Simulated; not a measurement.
**V_Sr (−1) in a 84-atom cell of Sr2CeO4 (Pbam)**

Wanted: the geometry of V_Sr at charge −1 in Sr2CeO4 (Pbam), and the states that it brings. We take a cell of 84 host atoms with 1 Sr taken out.

Calculated with an electronic-structure code; plane-wave PAW DFT, PBEsol+U (5 eV); relaxation and single points of a defect supercell at fixed charge in a uniform background.

This is a report of a sequence of runs, with most program output left out.

In doubt: a part-filled 4f shell, where there is one, can sit in one of many states (steps 3, 4), so energies may not be the lowest and differences between runs may mislead; derivatives with an open 4f shell can jump between states (steps 3, 4), which bears on forces and vibrations.

**1. The structure**

The cell holds 83 atoms: 23 Sr, 12 Ce and 48 O. Cell: a = 11.962 Å, b = 11.962 Å, c = 10.769 Å, α = 90.0°, β = 90.0°, γ = 61.0°. It derives from Sr2CeO4 (space group Pbam). Nearest the centre at fractional (0.192, 0.629, 0.500): O46 at 2.47 Å, O80 at 2.53 Å, O52 at 2.53 Å, O78 at 2.55 Å, O50 at 2.55 Å, O44 at 2.61 Å, O42 at 3.05 Å, Sr35 at 3.37 Å. The cell carries charge −1.

Screening for the image-charge correction: ε∞ = (4.10, 4.32, 4.46), ε0 = (13.22, 16.58, 16.61), computed on the host (DFPT, PBEsol+U).

The cell's shortest repeat is 10.8 Å.

The total moment is held at 1 μB.

**2. Relaxation, PBEsol+U (5 eV)**

Each atom starts 0.05 Å or so off its site in a random direction: a symmetric start keeps its symmetry, and would miss off-centre moves and Jahn–Teller distortions. Forces are taken at the zone centre alone. The cell holds 1 electron more than the neutral one, with a uniform background that keeps it neutral on the whole. The electron count is odd, so at least one spin is unpaired; this run locks the moment at 1 μB.

qm1_M1.relax/input.yaml

```yaml
crystal:
  lattice:
    - [6.07255357, 10.30594626, 0.0]
    - [-6.07255357, 10.30594626, 0.0]
    - [0.0, 0.0, 3.58955518]
  atoms:
    - { symbol: Sr, position: [0.308063, 0.87079, 0.5] }
    - { symbol: Sr, position: [0.808063, 0.37079, 0.5] }
    - { symbol: Sr, position: [0.191937, 0.62921, 0.5] }
    - { symbol: Sr, position: [0.691937, 0.12921, 0.5] }
    - { symbol: Sr, position: [0.12921, 0.191937, 0.5] }
    - { symbol: Sr, position: [0.62921, 0.691937, 0.5] }
    - { symbol: Sr, position: [0.37079, 0.308063, 0.5] }
    - { symbol: Sr, position: [0.87079, 0.808063, 0.5] }
[... 16 atom lines left out ...]
    - { symbol: O, position: [0.330391, 0.474589, 0.0] }
    - { symbol: O, position: [0.830391, 0.974589, 0.0] }
    - { symbol: O, position: [0.169609, 0.025411, 0.0] }
    - { symbol: O, position: [0.669609, 0.525411, 0.0] }
  supercell: [1, 1, 3]
  defects: [{ vacancy: 30 }]
total_charge: -1
basis:
  ecutwfc: 420
  xc_grid: 2
hamiltonian:
  xc: pbesol
  hubbard:
    sites: [{ species: Ce, l: f, u_eff: 5.0 }]
    projectors: ortho-atomic
  pseudopotentials: { kind: paw, paw: { folder: soft_1 }, xc_functional: pbe }
kpoints:
  mp_grid: { grid: [1, 1, 1] }
magnetization:
  spin_polarized: true
  initial_magnetization: 1
  spin_locking: { lock_magnetization: hard }
scf:
  occupations: { method: fixed }
  max_iter: 80
output:
  forces: true
  charged_corrections:
    epsilon: [4.1, 4.32, 4.46]
    static_epsilon: [13.22, 16.58, 16.61]
    defect_position: [0.191937, 0.62921, 0.5]
relax:
  f_tol: 0.02
  max_steps: 60
  random_displacement: { amplitude: 0.05, seed: 9179 }
checkpoint:
  write: "../qm1_M1.relax.run"
  compress: false
  write_wavefunctions: true
  write_every: 100000
```

Run with:

```sh
$ dft run input.yaml --threads 4 --pin off --max-ram 17899MiB --backend cpu --events-out ev --progress --plain --runs-dir out
```

Elapsed: 2.6 min, on 4 threads of Arm Neoverse V1, shared host; peak memory 2.9 GiB.

Residual by cycle:

cycle, log10 residual and a bar from the least value:
```
        1        1.9 ##############################
        8        0.2 ##########
       15       -0.6 
       23       -0.5 
       30        0.1 ########
       37        0.1 ########
       44       -0.6 
       51        0.1 ########
       58        0.1 ########
       66        0.1 ########
       73       -0.2 #####
       80        0.1 ########
```

The run stopped without converging, so none of its numbers is a property of the system.

After 80 cycles the residual stands at 1.2, against 0.45 at cycle 41 and a least value of 0.12. The cap of 80 cycles in the input ended the loop.

The program's message: “Error: did not converge after 80 iterations: dr2 = 1.16e0 (threshold 1.00e-5), under the density mixer `msr1`, which `scf.mixing.algorithm: auto` chose by the deck's other keys (type `scf.mixing.algor …”

**3. Relaxing the atoms**

Random displacements of about 0.05 Å break the site symmetry at the start, so that the relaxation can reach a distorted minimum if there is one. Forces are taken at the zone centre alone. The cell holds 1 electron more than the neutral one, with a uniform background that keeps it neutral on the whole. The electron count is odd, so at least one spin is unpaired; this run locks the moment at 1 μB.

The mend: a small smearing, so that levels that cross can share an electron.

qm1_M1.relax_smeared/input.yaml, as its differences from qm1_M1.relax/input.yaml of step 2:

```diff
@@ -53,3 +53,3 @@
 scf:
-  occupations: { method: fixed }
+  occupations: { method: fermi_dirac, width: 0.01 }
   max_iter: 80
@@ -66,3 +66,3 @@
 checkpoint:
-  write: "../qm1_M1.relax.run"
+  write: "../qm1_M1.relax_smeared.run"
   compress: false
```

Run time: 9 min. Hardware: 4 threads; peak memory 3.3 GiB; 35 min of CPU time.

Relaxation path:

```tsv
step	energy less that of the first step (eV)	largest force component (eV/Å)
1	0.0000	2.1209
2	-1.8629	1.2692
3	-2.4358	0.1861
4	-2.4579	0.0323
5	-2.4591	0.0116
```

The atoms that moved most (Å, from the sites as typed, ahead of the random displacement, the mean shift of all atoms taken out):

```tsv
atom	dx	dy	dz	length
O44	0.215	0.318	0.001	0.383
Sr35	0.255	0.197	0.000	0.323
O50	-0.061	-0.117	-0.158	0.206
O78	-0.060	-0.116	0.158	0.205
Sr34	-0.179	0.092	0.000	0.201
O80	0.131	0.013	0.121	0.179
O52	0.131	0.014	-0.120	0.179
O46	-0.161	-0.007	0.000	0.161
```

The largest force component ends at 0.0116 eV/Å, within the tolerance of 0.02 eV/Å. The energy fell by 2.46 eV, counted from the randomly displaced start.

Neighbours of the ideal centre at the end:

```tsv
atom	distance (Å)
O46	2.598
O80	2.708
O52	2.715
O78	2.746
O50	2.753
O44	2.987
Sr35	3.057
Sr34	3.174
O42	3.191
```

**4. Single point**

The energy is taken again at one point at (¼, ¼, ¼), on the same structure. This run also reports how far each state near the gap is spread, and the spin density at the nuclei.

The sampling is now one point at (¼, ¼, ¼).

qm1_M1.semi/input.yaml

```yaml
crystal:
  checkpoint: "../qm1_M1.relax_smeared.run"
  host: checkpoint
total_charge: -1
basis:
  ecutwfc: 420
  xc_grid: 2
hamiltonian:
  xc: pbesol
  hubbard:
    sites: [{ species: Ce, l: f, u_eff: 5.0 }]
    projectors: ortho-atomic
  pseudopotentials: { kind: paw, paw: { folder: soft_1 }, xc_functional: pbe }
kpoints:
  mp_grid: { grid: [1, 1, 1], shift: [0.25, 0.25, 0.25] }
magnetization:
  spin_polarized: true
  initial_magnetization: 1
  spin_locking: { lock_magnetization: hard }
scf:
  occupations: { method: fermi_dirac, width: 0.01 }
  max_iter: 80
output:
  forces: true
  charged_corrections:
    epsilon: [4.1, 4.32, 4.46]
    static_epsilon: [13.22, 16.58, 16.61]
    defect_position: [0.191937, 0.62921, 0.5]
  eigenvalues: true
  eigenstates: { localisation: true }
  populations: true
  efg: {}
  write_density: true
  write_potential: true
  volumetric_format: npy
checkpoint:
  read: "../qm1_M1.relax_smeared.run"
  write: "../qm1_M1.semi.run"
  compress: false
  write_wavefunctions: false
  write_every: 100000
```

It took 4.9 min on 4 threads; peak memory 5.5 GiB.

Under PBEsol+U (5 eV) at one point at (¼, ¼, ¼) the largest force component on this structure is 0.04 eV/Å.

From eigenstates.tsv, first k-point; energies on the run's zero. The participation number counts the atoms that a state is spread over, of 83; bands count from 0.

```tsv
spin	band	energy (eV)	occupation	participation	largest share on	share
down	326	7.955	1.00	30.7	O78	0.07
down	327	7.965	1.00	25.0	O25	0.08
down	328	7.991	0.98	20.4	O52	0.10
down	329	8.016	0.83	34.8	O78	0.07
down	330	8.022	0.73	32.0	O80	0.07
down	331	8.034	0.46	28.1	O76	0.07
down	332	10.882	0.00	7.0	Ce10	0.25
down	333	10.908	0.00	8.9	Ce11	0.22
down	334	10.925	0.00	3.8	Ce10	0.35
down	335	10.956	0.00	9.1	Ce11	0.25
down	336	10.968	0.00	4.4	Ce11	0.44
up	326	7.894	1.00	26.4	O52	0.09
up	327	7.902	1.00	29.1	O81	0.08
up	328	7.921	1.00	32.4	O52	0.07
up	329	7.938	1.00	33.6	O53	0.08
up	330	7.965	1.00	33.0	O23	0.07
up	331	7.975	1.00	42.1	O25	0.06
up	332	10.866	0.00	7.2	Ce10	0.22
up	333	10.894	0.00	9.5	Ce11	0.20
up	334	10.920	0.00	4.2	Ce10	0.32
up	335	10.940	0.00	11.9	Ce11	0.15
up	336	10.965	0.00	3.1	Ce11	0.52
```

Löwdin populations of the atoms near the centre, and their excess over far atoms of the same element, which can also hold differences between inequivalent host sites (the log counts sites from 0):

```tsv
atom	distance from the centre (Å)	electrons	excess
O46	2.60	6.707	-0.185
O80	2.71	6.895	0.003
O52	2.71	6.894	0.001
O78	2.75	6.900	0.007
O50	2.75	6.900	0.008
O44	2.99	6.754	-0.138
Sr35	3.06	8.257	-0.009
Sr34	3.17	8.258	-0.008
```

The largest moments in the atoms' spheres: O52 0.05, O80 0.05, O83 0.05, O55 0.04, O76 0.04, O48 0.04 μB.

Contact couplings A = (2/3) μ0 ge μB gN μN ρs / (2S h), for each element's most abundant magnetic isotope:

```tsv
atom	isotope	distance from the centre (Å)	contact spin density (e/Å³)	A (MHz)
O83	17O	5.56	0.0179	-1.6
O55	17O	5.56	0.0174	-1.6
O52	17O	2.71	0.0165	-1.5
O80	17O	2.71	0.0162	-1.5
O77	17O	5.67	0.0142	-1.3
O76	17O	5.32	0.0138	-1.2
O48	17O	5.32	0.0137	-1.2
O79	17O	5.31	0.0137	-1.2
O51	17O	5.31	0.0130	-1.2
O49	17O	5.68	0.0130	-1.2
```

Spin density in the ab plane at fractional z = 0.500, through the centre, with atoms of Sr and O within 0.45 Å of it.

Ten even steps from '0' (-0.02 × 1e-2 e/Å³) to '9' (2.85 × 1e-2 e/Å³), each cell a mean:
```
0000000000000000000000000000000000
0000000000000000000001100000000000
0022000000000000000001100000000000
0012000000000000000000000000000000
0000000000000000000000000000000000
0000000000000000000000000000000000
0000000000000000000000000000000000
0000000000000011000000000000000000
0000000000000069200000000000000000
0000000000000013100000000000121000
0000000000000000000000000000000000
0000000000000000000000000000000000
0000000000000000000000000000000000
0001320000000000000000000000000000
0003751000000000000110000000000000
0000110000000000000020000000000000
0000000000000000000000000000000000
0000000000000000000000000000000000
0000000000000000000000000000000000
0000000000000000000000000000001100
0000000000000000000000000000003200
0000000000023310000000000000001100
0000000000000000000000000000000000
0000000000000000000000000000000000
```
Columns run along a (12.0 Å), rows up along b (12.0 Å). Atoms in or near the plane, at fractional coordinates: Sr at (0.30, 0.86), Sr at (0.81, 0.37), Sr at (0.69, 0.12), Sr at (0.13, 0.19), Sr at (0.63, 0.69), Sr at (0.36, 0.33), Sr at (0.90, 0.80), O at (0.37, 0.09), O at (0.87, 0.59), O at (0.13, 0.40), O at (0.64, 0.91), O at (0.44, 0.63), O at (0.90, 0.14), O at (0.08, 0.88) and more.

Valence density in the ab plane at fractional z = 0.500, through the centre, with atoms of Sr and O within 0.45 Å of it. It is the smooth field of the valence electrons, not physical close to the nuclei.

Values in e/Å³, 13 rows by 16 columns, each cell a mean:
```
0.9 0.8 0.1 0.4 0.9 0.3 0.1 0.1 0.2 2.1 2.7 0.3 0.1 0.1 0.1 0.2
1.7 5.4 1.1 0.6 2.3 2.0 0.4 0.0 0.1 1.1 3.8 0.9 0.2 0.9 1.0 0.3
0.2 0.8 0.5 0.1 0.9 1.7 0.6 0.1 0.2 0.5 0.3 0.2 0.1 1.4 2.2 1.5
0.2 0.0 0.0 0.0 0.0 0.2 0.6 0.3 0.4 2.2 1.9 0.4 0.1 0.3 1.1 1.2
0.0 0.0 0.0 0.0 0.0 0.2 3.1 4.3 0.4 1.0 2.0 1.0 0.4 2.2 1.1 0.1
0.1 0.0 0.0 0.0 0.0 0.0 0.4 1.8 0.5 0.1 0.2 0.2 0.2 2.8 3.9 0.4
0.2 0.5 0.2 0.0 0.0 0.0 0.0 0.1 0.2 0.1 0.1 0.2 0.3 0.2 0.4 0.2
0.2 2.7 4.3 0.5 0.5 0.9 0.3 0.1 1.1 2.4 0.4 0.6 2.1 1.4 0.2 0.1
0.1 0.5 2.0 0.7 0.8 2.3 2.0 0.3 0.6 4.4 1.9 0.3 1.6 2.2 0.8 0.1
0.3 1.4 1.0 0.2 0.1 0.9 1.6 0.5 0.1 0.3 0.4 0.1 0.2 0.5 0.3 0.1
0.2 1.9 2.3 1.0 0.3 0.6 0.3 0.1 0.1 0.4 1.7 1.2 0.2 1.2 3.0 0.5
0.1 0.3 1.1 0.7 0.4 4.1 3.3 0.2 0.0 0.2 1.7 2.3 0.9 0.6 3.9 1.7
0.1 0.1 0.1 0.1 0.1 0.7 1.6 0.4 0.1 0.2 0.3 0.8 0.5 0.1 0.2 0.3
```
Columns run along a (12.0 Å), rows up along b (12.0 Å). Atoms in or near the plane, at fractional coordinates: Sr at (0.30, 0.86), Sr at (0.81, 0.37), Sr at (0.69, 0.12), Sr at (0.13, 0.19), Sr at (0.63, 0.69), Sr at (0.36, 0.33), Sr at (0.90, 0.80), O at (0.37, 0.09), O at (0.87, 0.59), O at (0.13, 0.40), O at (0.64, 0.91), O at (0.44, 0.63), O at (0.90, 0.14), O at (0.08, 0.88) and more.

Electrostatic potential energy in the ab plane at fractional z = 0.500, through the centre, with atoms of Sr and O within 0.45 Å of it. With pseudopotentials it is smooth inside the atoms' cores, unlike the true potential.

Ten even steps from '0' (-128 eV) to '9' (14 eV), each cell a mean:
```
9999999999999999999988999999999999
9888999876789999999976789999999999
9766899850037999999987679999888999
9976799972004899999999899999733689
9999999998646899999999999999720048
9999999999988999998767899999962027
9999999999999999998510379999998778
9999999999999878999720048999999999
9999999999999866799985358999778999
9999999999999987799999889999766899
9999999999999999999999999999977899
9999999999999999999999999999999999
9999999999999999999999999889999999
9987789999999999999899998745799999
9997668998645899998668999600169999
9999878998500279999767899840038999
9999999999730048999988999987668999
9887789999986568999999999999999999
9861037999999999999998899999999999
9972003899999999999986447999977899
9998535899877899999996000689976679
9999988999976689999998510389998779
9999999999997789999999976789999999
9999999999999999999999999999999999
```
Columns run along a (12.0 Å; values clipped at the 3rd and 97th percentile), rows up along b (12.0 Å). Atoms in or near the plane, at fractional coordinates: Sr at (0.30, 0.86), Sr at (0.81, 0.37), Sr at (0.69, 0.12), Sr at (0.13, 0.19), Sr at (0.63, 0.69), Sr at (0.36, 0.33), Sr at (0.90, 0.80), O at (0.37, 0.09), O at (0.87, 0.59), O at (0.13, 0.40), O at (0.64, 0.91), O at (0.44, 0.63), O at (0.90, 0.14), O at (0.08, 0.88) and more.

From the caveats of place-levels on the PBEsol+U (5 eV) run of this state at one point at (¼, ¼, ¼), each cut to its opening words:

- charge −1 (1 μB): how wide its charge is, is not read beside other atoms or cores, and a band state would take no correction
- charge −1 (1 μB): its displacements don't fall off away from the defect: farther atoms stand 0.018 Å off the host's places

**5. Outcome**

```yaml
charge: −1
total_moment: 1.00 μB, locked in the input
energy_gained_in_the_first_finished_relaxation_of_this_state_as_set_up: 2.46 eV, from the randomly displaced start
largest_displacement_from_the_ideal_sites: 0.38 Å
atoms_nearest_to_the_centre: O 2.60, O 2.71, O 2.71, O 2.75, O 2.75, O 2.99 Å
states_at_the_filling_edge: filled in part
largest_moment_in_an_atom_s_sphere: 0.05 μB on O52, 2.7 Å from the centre; 1 other comes within a tenth of that
```

**Reading.** At charge −1 the cell relaxes by 2.46 eV from its start (a figure that depends in part on that start) in its first finished relaxation; after the last one (PBEsol+U (5 eV)) atoms stand up to 0.38 Å from the ideal sites. place-levels (PBEsol+U (5 eV)) holds charge −1 at 1 μB, and puts (0/−1) at 0.05 eV and (−1/−2) at 0.23 eV above the valence top, with a gap of 2.78 eV. The energy fell by 2.459 eV from the randomly displaced start; against the sites as typed, O44 ends farthest off, by 0.38 Å, once the mean shift is taken out. Under PBEsol+U (5 eV) at one point at (¼, ¼, ¼), some levels at the filling edge are filled in part, under a smearing of 0.01 eV. Under PBEsol+U (5 eV) the spin or a carrier reads as spread out; as far as it is, those hyperfine couplings shrink as the cell grows and aren't those of a centre alone. Fixed occupations did not converge here, and a width of 0.01 eV did. What this leaves open: one k-point off the zone centre stands for the whole zone; gap and trapping depend on the U chosen (Ce f 5.0 eV); spin–orbit coupling, which can matter with heavy atoms, is left out.

[Logs are printed without paths, hosts, clocks, repeated set-up lines and the standing remarks that a program may print on its own settings, such as how far it seeks lower states.]

[Hosts, paths, dates, database ids (printed as entryN), source tags and the programs' standing remarks are cut or masked in the printed files.]

[A defect's name tells the site on which it was built; relaxed atoms can leave that site.]

[For some hosts the program warned that the k-mesh of the response run may be too coarse for force constants and the static dielectric constant; such warnings are not shown here.]
